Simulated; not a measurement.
## Magnetic state of CaNi5 from several starts

Aim: find out whether CaNi5 carries moments, and which collinear order costs least.

Method: PBE; plane-wave spin-polarised DFT, collinear, default PAW files, self-consistent single point.

Report form: the programs' logs are mostly left out.

**1. The starting structure**

Symmetry: P6/mmm, No. 191, hexagonal system. The conventional cell has a = 4.875 Å, b = 4.875 Å, c = 3.895 Å, α = 90.00°, β = 90.00°, γ = 120.00°. Ca has 18 Ni at 2.81 to 3.12 Å nearest. Ni has 8 Ni at 2.40 to 2.44 Å and 4 Ca at 3.12 Å nearest. Ni has 9 Ni at 2.40 to 2.81 Å and 3 Ca at 2.81 Å nearest. Farther neighbours are not listed.

**2. Start 1: ferro +++++**

The first start has every moment pointing the same way.

The input, input.yaml:

```yaml
crystal:
  lattice:
    - [4.8749353285, 0.0, 0.0]
    - [-2.4374676643, 4.2218178363, 0.0]
    - [0.0, 0.0, 3.89506798]
  atoms:
    - { symbol: Ca, position: [0.0, 0.0, 0.0] }
    - { symbol: Ni, position: [0.5, 0.0, 0.5], spin: 1.0 }
    - { symbol: Ni, position: [0.5, 0.5, 0.5], spin: 1.0 }
    - { symbol: Ni, position: [0.0, 0.5, 0.5], spin: 1.0 }
    - { symbol: Ni, position: [0.33333333, 0.66666667, 0.0], spin: 1.0 }
    - { symbol: Ni, position: [0.66666667, 0.33333333, 0.0], spin: 1.0 }
magnetization:
  spin_polarized: true
kpoints:
  mp_grid: { grid: [8, 8, 10] }
hamiltonian:
  xc: pbe
scf:
  occupations: { method: fermi_dirac, width: 0.1 }
  lower_state_search: "off"
checkpoint:
  write: ground.run
  compress: false
  write_wavefunctions: false
  write_every: 100000
output:
  write_density: true
  write_potential: true
  elf: true
  volumetric_format: npy
```

Started as:

```bash
$ dft run input.yaml --threads 4 --pin off --max-ram 8192MiB --backend cpu --events-out ev --progress --plain --runs-dir out
```

Wall time 12 s (4 threads of Intel Xeon 6975P-C (Granite Rapids), shared host); peak memory 0.74 GiB.

Site moment by atom:

| atom | site moment (μB) |
| --- | --- |
| Ca1 | -0.025 |
| Ni2 | 0.409 |
| Ni3 | 0.409 |
| Ni4 | 0.409 |
| Ni5 | 0.369 |
| Ni6 | 0.369 |

The run ends ferromagnetic, with moments up to 0.409 μB.

Spin density in the ab plane at fractional z = 0.000, with atoms of Ca and Ni within 0.2 Å of it.

Ten even steps from '_' (0.0 e/Å³) to '@' (1.0 e/Å³), each cell a mean:
```
____________________________
____________________________
____________________________
________--++..______________
______..@@##..______________
______..==..________________
____________________________
__________________....______
________________..##++______
________________==@@--______
________________....________
____________________________
____________________________
____________________________
```
Columns run along a (4.9 Å), rows up along b (4.9 Å). Atoms in or near the plane, at fractional coordinates: Ca at (0.00, 0.00), Ni at (0.33, 0.67), Ni at (0.67, 0.33).

Valence density in the ab plane at fractional z = 0.000, with atoms of Ca and Ni within 0.2 Å of it. It is the smooth field of the valence electrons, not physical close to the nuclei.

Ten steps, logarithmic in the rise over the least value, from '0' (0 e/Å³) to '9' (44 e/Å³), each cell a mean:
```
54100000000245
31000111000234
10013542000122
00147863000000
00269961000000
00368630000000
00244200013210
00111000366410
00000002698510
00000014897300
01100014664100
33210012321001
55310000000014
55300000000135
```
Columns run along a (4.9 Å), rows up along b (4.9 Å). Atoms in or near the plane, at fractional coordinates: Ca at (0.00, 0.00), Ni at (0.33, 0.67), Ni at (0.67, 0.33).

ELF in the ab plane at fractional z = 0.000, with atoms of Ca and Ni within 0.2 Å of it. It is the smooth field of the valence electrons, not physical close to the nuclei.

Ten even steps from '_' (0.08) to '@' (0.85), each cell a mean:
```
@@@@==__..::....::..__**@@@@
@@==____..........____**@@@@
--____..::--::....____--****
__....::==++--::....________
::....--##**--........____..
::..::==++--....::........::
::....::::....::....::......
::..........::....----::....
::........::....--**++--..::
__________....::++##==::....
..----____....::==--::..____
%%@@%%--__......::....____==
@@@@@@--__............__==@@
%%@@%%..__::::::::::__--@@@@
```
Columns run along a (4.9 Å), rows up along b (4.9 Å). Atoms in or near the plane, at fractional coordinates: Ca at (0.00, 0.00), Ni at (0.33, 0.67), Ni at (0.67, 0.33).

**3. Order 2, typed as ferri +++−−**

Opposed moments come next; the k mesh has the same density, so that energies compare.

input.yaml, the sections that differ from step 2:

```yaml
crystal:
  lattice:
    - [4.8749353285, 0.0, 0.0]
    - [-2.4374676643, 4.2218178363, 0.0]
    - [0.0, 0.0, 3.89506798]
  atoms:
    - { symbol: Ca, position: [0.0, 0.0, 0.0] }
    - { symbol: Ni, position: [0.5, 0.0, 0.5], spin: 1.0 }
    - { symbol: Ni, position: [0.5, 0.5, 0.5], spin: 1.0 }
    - { symbol: Ni, position: [0.0, 0.5, 0.5], spin: 1.0 }
    - { symbol: Ni, position: [0.33333333, 0.66666667, 0.0], spin: -1.0 }
    - { symbol: Ni, position: [0.66666667, 0.33333333, 0.0], spin: -1.0 }
# magnetization, kpoints, hamiltonian, scf, checkpoint: as in step 2
# output: removed
```

Wall time 12 s (4 threads); peak memory 0.73 GiB.

Site moment by atom:

| atom | site moment (μB) |
| --- | --- |
| Ca1 | -0.025 |
| Ni2 | 0.409 |
| Ni3 | 0.409 |
| Ni4 | 0.409 |
| Ni5 | 0.369 |
| Ni6 | 0.369 |

The run ends ferromagnetic, with moments up to 0.409 μB; some typed moments turned over.

**4. Start 3: antiferro q=(0,1/2,0) +−+−−++−−+**

Wavevectors q are in fractions of the reciprocal vectors of the first cell as typed.

The cell is doubled to 12 atoms to hold this order.

input.yaml, the sections that differ from step 3:

```yaml
crystal:
  lattice:
    - [4.8749353285, 0.0, 0.0]
    - [-4.8749353286, 8.4436356726, 0.0]
    - [0.0, 0.0, 3.89506798]
  atoms:
    - { symbol: Ca, position: [0.0, 0.0, 0.0] }
    - { symbol: Ca, position: [0.0, 0.5, 0.0] }
    - { symbol: Ni, position: [0.5, 0.0, 0.5], spin: 1.0 }
    - { symbol: Ni, position: [0.5, 0.5, 0.5], spin: -1.0 }
    - { symbol: Ni, position: [0.5, 0.25, 0.5], spin: 1.0 }
    - { symbol: Ni, position: [0.5, 0.75, 0.5], spin: -1.0 }
    - { symbol: Ni, position: [0.0, 0.25, 0.5], spin: -1.0 }
    - { symbol: Ni, position: [0.0, 0.75, 0.5], spin: 1.0 }
    - { symbol: Ni, position: [0.33333333, 0.333333335, 0.0], spin: 1.0 }
    - { symbol: Ni, position: [0.33333333, 0.833333335, 0.0], spin: -1.0 }
    - { symbol: Ni, position: [0.66666667, 0.166666665, 0.0], spin: -1.0 }
    - { symbol: Ni, position: [0.66666667, 0.666666665, 0.0], spin: 1.0 }
kpoints:
  mp_grid: { grid: [8, 4, 10] }
# magnetization, hamiltonian, scf, checkpoint: as in step 3
```

It took 49 s on 4 threads; peak memory 1.9 GiB; 3.2 min of CPU time.

The site moment vanishes on all atoms.

The run ends non-magnetic by the rule used here (no moment over 0.15 μB; the largest is 0.000), 1.83 meV an atom above the first run in free energy.

**5. Run 4 (antiferro q=(0,1/2,0) +−+−+−−+−+)**

The density is converged from the given moments; the state reached depends on that start.

This order needs a doubled cell of 12 atoms.

input.yaml, the sections that differ from step 4:

```yaml
crystal:
  lattice:
    - [4.8749353285, 0.0, 0.0]
    - [-4.8749353286, 8.4436356726, 0.0]
    - [0.0, 0.0, 3.89506798]
  atoms:
    - { symbol: Ca, position: [0.0, 0.0, 0.0] }
    - { symbol: Ca, position: [0.0, 0.5, 0.0] }
    - { symbol: Ni, position: [0.5, 0.0, 0.5], spin: 1.0 }
    - { symbol: Ni, position: [0.5, 0.5, 0.5], spin: -1.0 }
    - { symbol: Ni, position: [0.5, 0.25, 0.5], spin: 1.0 }
    - { symbol: Ni, position: [0.5, 0.75, 0.5], spin: -1.0 }
    - { symbol: Ni, position: [0.0, 0.25, 0.5], spin: 1.0 }
    - { symbol: Ni, position: [0.0, 0.75, 0.5], spin: -1.0 }
    - { symbol: Ni, position: [0.33333333, 0.333333335, 0.0], spin: -1.0 }
    - { symbol: Ni, position: [0.33333333, 0.833333335, 0.0], spin: 1.0 }
    - { symbol: Ni, position: [0.66666667, 0.166666665, 0.0], spin: -1.0 }
    - { symbol: Ni, position: [0.66666667, 0.666666665, 0.0], spin: 1.0 }
# magnetization, kpoints, hamiltonian, scf, checkpoint: as in step 4
```

The job ended after 62 s (4 threads; peak memory 1.9 GiB; 4 min of CPU time).

The run ends non-magnetic by the rule used here (no moment over 0.15 μB; the largest is 0.000), 1.83 meV an atom above the first run in free energy.

**6. Order 5, typed as antiferro q=(0,1/2,0) +−+−+−−++−**

A self-consistent run from these starting moments shows which magnetic state they lead to.

This order needs a doubled cell of 12 atoms.

input.yaml: that of step 5 with these lines changed.

```diff
@@ -16,4 +16,4 @@
     - { symbol: Ni, position: [0.33333333, 0.833333335, 0.0], spin: 1.0 }
-    - { symbol: Ni, position: [0.66666667, 0.166666665, 0.0], spin: -1.0 }
-    - { symbol: Ni, position: [0.66666667, 0.666666665, 0.0], spin: 1.0 }
+    - { symbol: Ni, position: [0.66666667, 0.166666665, 0.0], spin: 1.0 }
+    - { symbol: Ni, position: [0.66666667, 0.666666665, 0.0], spin: -1.0 }
 magnetization:
```

Elapsed: 63 s, on 4 threads; peak memory 1.9 GiB; 4.1 min of CPU time.

The run ends non-magnetic by the rule used here (no moment over 0.15 μB; the largest is 0.000), 1.83 meV an atom above the first run in free energy.

**7. Order 6, typed as antiferro q=(0,1/2,1/2) +−+−+−+−−+**

The cell is doubled to 12 atoms to hold this order.

This run holds the same structure in another cell (c 3.895 → 6.240 Å, α 90.0 → 38.6°, β 90.0 → 113.0°).

input.yaml, the sections that differ from step 6:

```yaml
crystal:
  lattice:
    - [4.8749353285, 0.0, 0.0]
    - [-4.8749353286, 8.4436356726, 0.0]
    - [-2.4374676643, 4.2218178363, 3.89506798]
  atoms:
    - { symbol: Ca, position: [0.0, 0.0, 0.0] }
    - { symbol: Ca, position: [0.0, 0.5, 0.0] }
    - { symbol: Ni, position: [0.5, 0.75, 0.5], spin: 1.0 }
    - { symbol: Ni, position: [0.5, 0.25, 0.5], spin: -1.0 }
    - { symbol: Ni, position: [0.5, 0.0, 0.5], spin: 1.0 }
    - { symbol: Ni, position: [0.5, 0.5, 0.5], spin: -1.0 }
    - { symbol: Ni, position: [0.0, 0.0, 0.5], spin: 1.0 }
    - { symbol: Ni, position: [0.0, 0.5, 0.5], spin: -1.0 }
    - { symbol: Ni, position: [0.33333333, 0.333333335, 0.0], spin: 1.0 }
    - { symbol: Ni, position: [0.33333333, 0.833333335, 0.0], spin: -1.0 }
    - { symbol: Ni, position: [0.66666667, 0.166666665, 0.0], spin: -1.0 }
    - { symbol: Ni, position: [0.66666667, 0.666666665, 0.0], spin: 1.0 }
kpoints:
  mp_grid: { grid: [9, 9, 9] }
# magnetization, hamiltonian, scf, checkpoint: as in step 6
```

The job ended after 2.4 min (4 threads; peak memory 4.1 GiB).

The run ends non-magnetic by the rule used here (no moment over 0.15 μB; the largest is 0.000), 2.02 meV an atom above the first run in free energy.

**8. The states side by side**

Lowest of the starts tried; no proof of the ground state; «order kept» is no where a typed moment turned over or fell under 0.15 μB. Ranking, by row:

| typed order | final state | order kept | energy over the lowest (meV an atom) | energy (meV a magnetic atom) | largest moment (μB) | net moment (μB a cell) | atoms |
| --- | --- | --- | --- | --- | --- | --- | --- |
| ferri +++-- | ferromagnetic | no | 0 | 0 | 0.409 | 1.78 | 6 |
| ferro +++++ | ferromagnetic | yes | 0 | 0 | 0.409 | 1.78 | 6 |
| antiferro q=(0,1/2,0) +-+--++--+ | non-magnetic | no | 1.834 | 2.201 | 0 | 0 | 12 |
| antiferro q=(0,1/2,0) +-+-+--++- | non-magnetic | no | 1.834 | 2.201 | 0 | 0 | 12 |
| antiferro q=(0,1/2,0) +-+-+--+-+ | non-magnetic | no | 1.834 | 2.201 | 0 | 0 | 12 |
| antiferro q=(0,1/2,1/2) +-+-+-+--+ | non-magnetic | no | 2.023 | 2.428 | 0 | 0 | 12 |

**9. Outcome**

| Property | Result |
| --- | --- |
| lowest state found | ferromagnetic (typed ferri +++−−) |
| largest site moment in that state | 0.409 μB |
| net moment a cell in that state | 1.78 μB |
| next state | non-magnetic, 2.20 meV a magnetic atom higher |

In words: Of the runs that finished, the ferromagnetic state from the start «ferri +++−−» lies lowest, with moments up to 0.409 μB, 2.2 meV a magnetic atom below the next, a non-magnetic state. That difference is the free energy gained by forming the moments at this smearing; at zero width it is larger. 5 of 6 starts lost or turned typed moments, so their energies belong to the state reached, not the one typed. These are free energies at a smearing of 0.1 eV.

To bear in mind: The k meshes of the cells are not all equivalent, which blurs small differences. Only free energies at a smearing of 0.1 eV are compared; with states at the Fermi level the differences shift at zero width. Only the starts of this study were tried; further patterns, canted and longer-period orders are not in the ranking. The cell is a computed entry of a database, at its computed volume; whether it is the phase that this substance takes at low temperature was not checked, so the results belong to this structure alone. The program's own search for lower states was off in the run that this rests on.

[Logs and program files are shortened in this print: banners, set-up blocks, solver, clock and traceback lines can be left out without a mark of their own.]

[Logs are printed without paths, hosts, clocks, repeated set-up lines and the standing remarks that a program may print on its own settings, such as how far it seeks lower states.]

[Hosts, paths, dates, database ids (printed as entryN), source tags and the programs' standing remarks are cut or masked in the printed files.]

[Where a cell is said to come from a database of computed structures, the database is the Materials Project.]
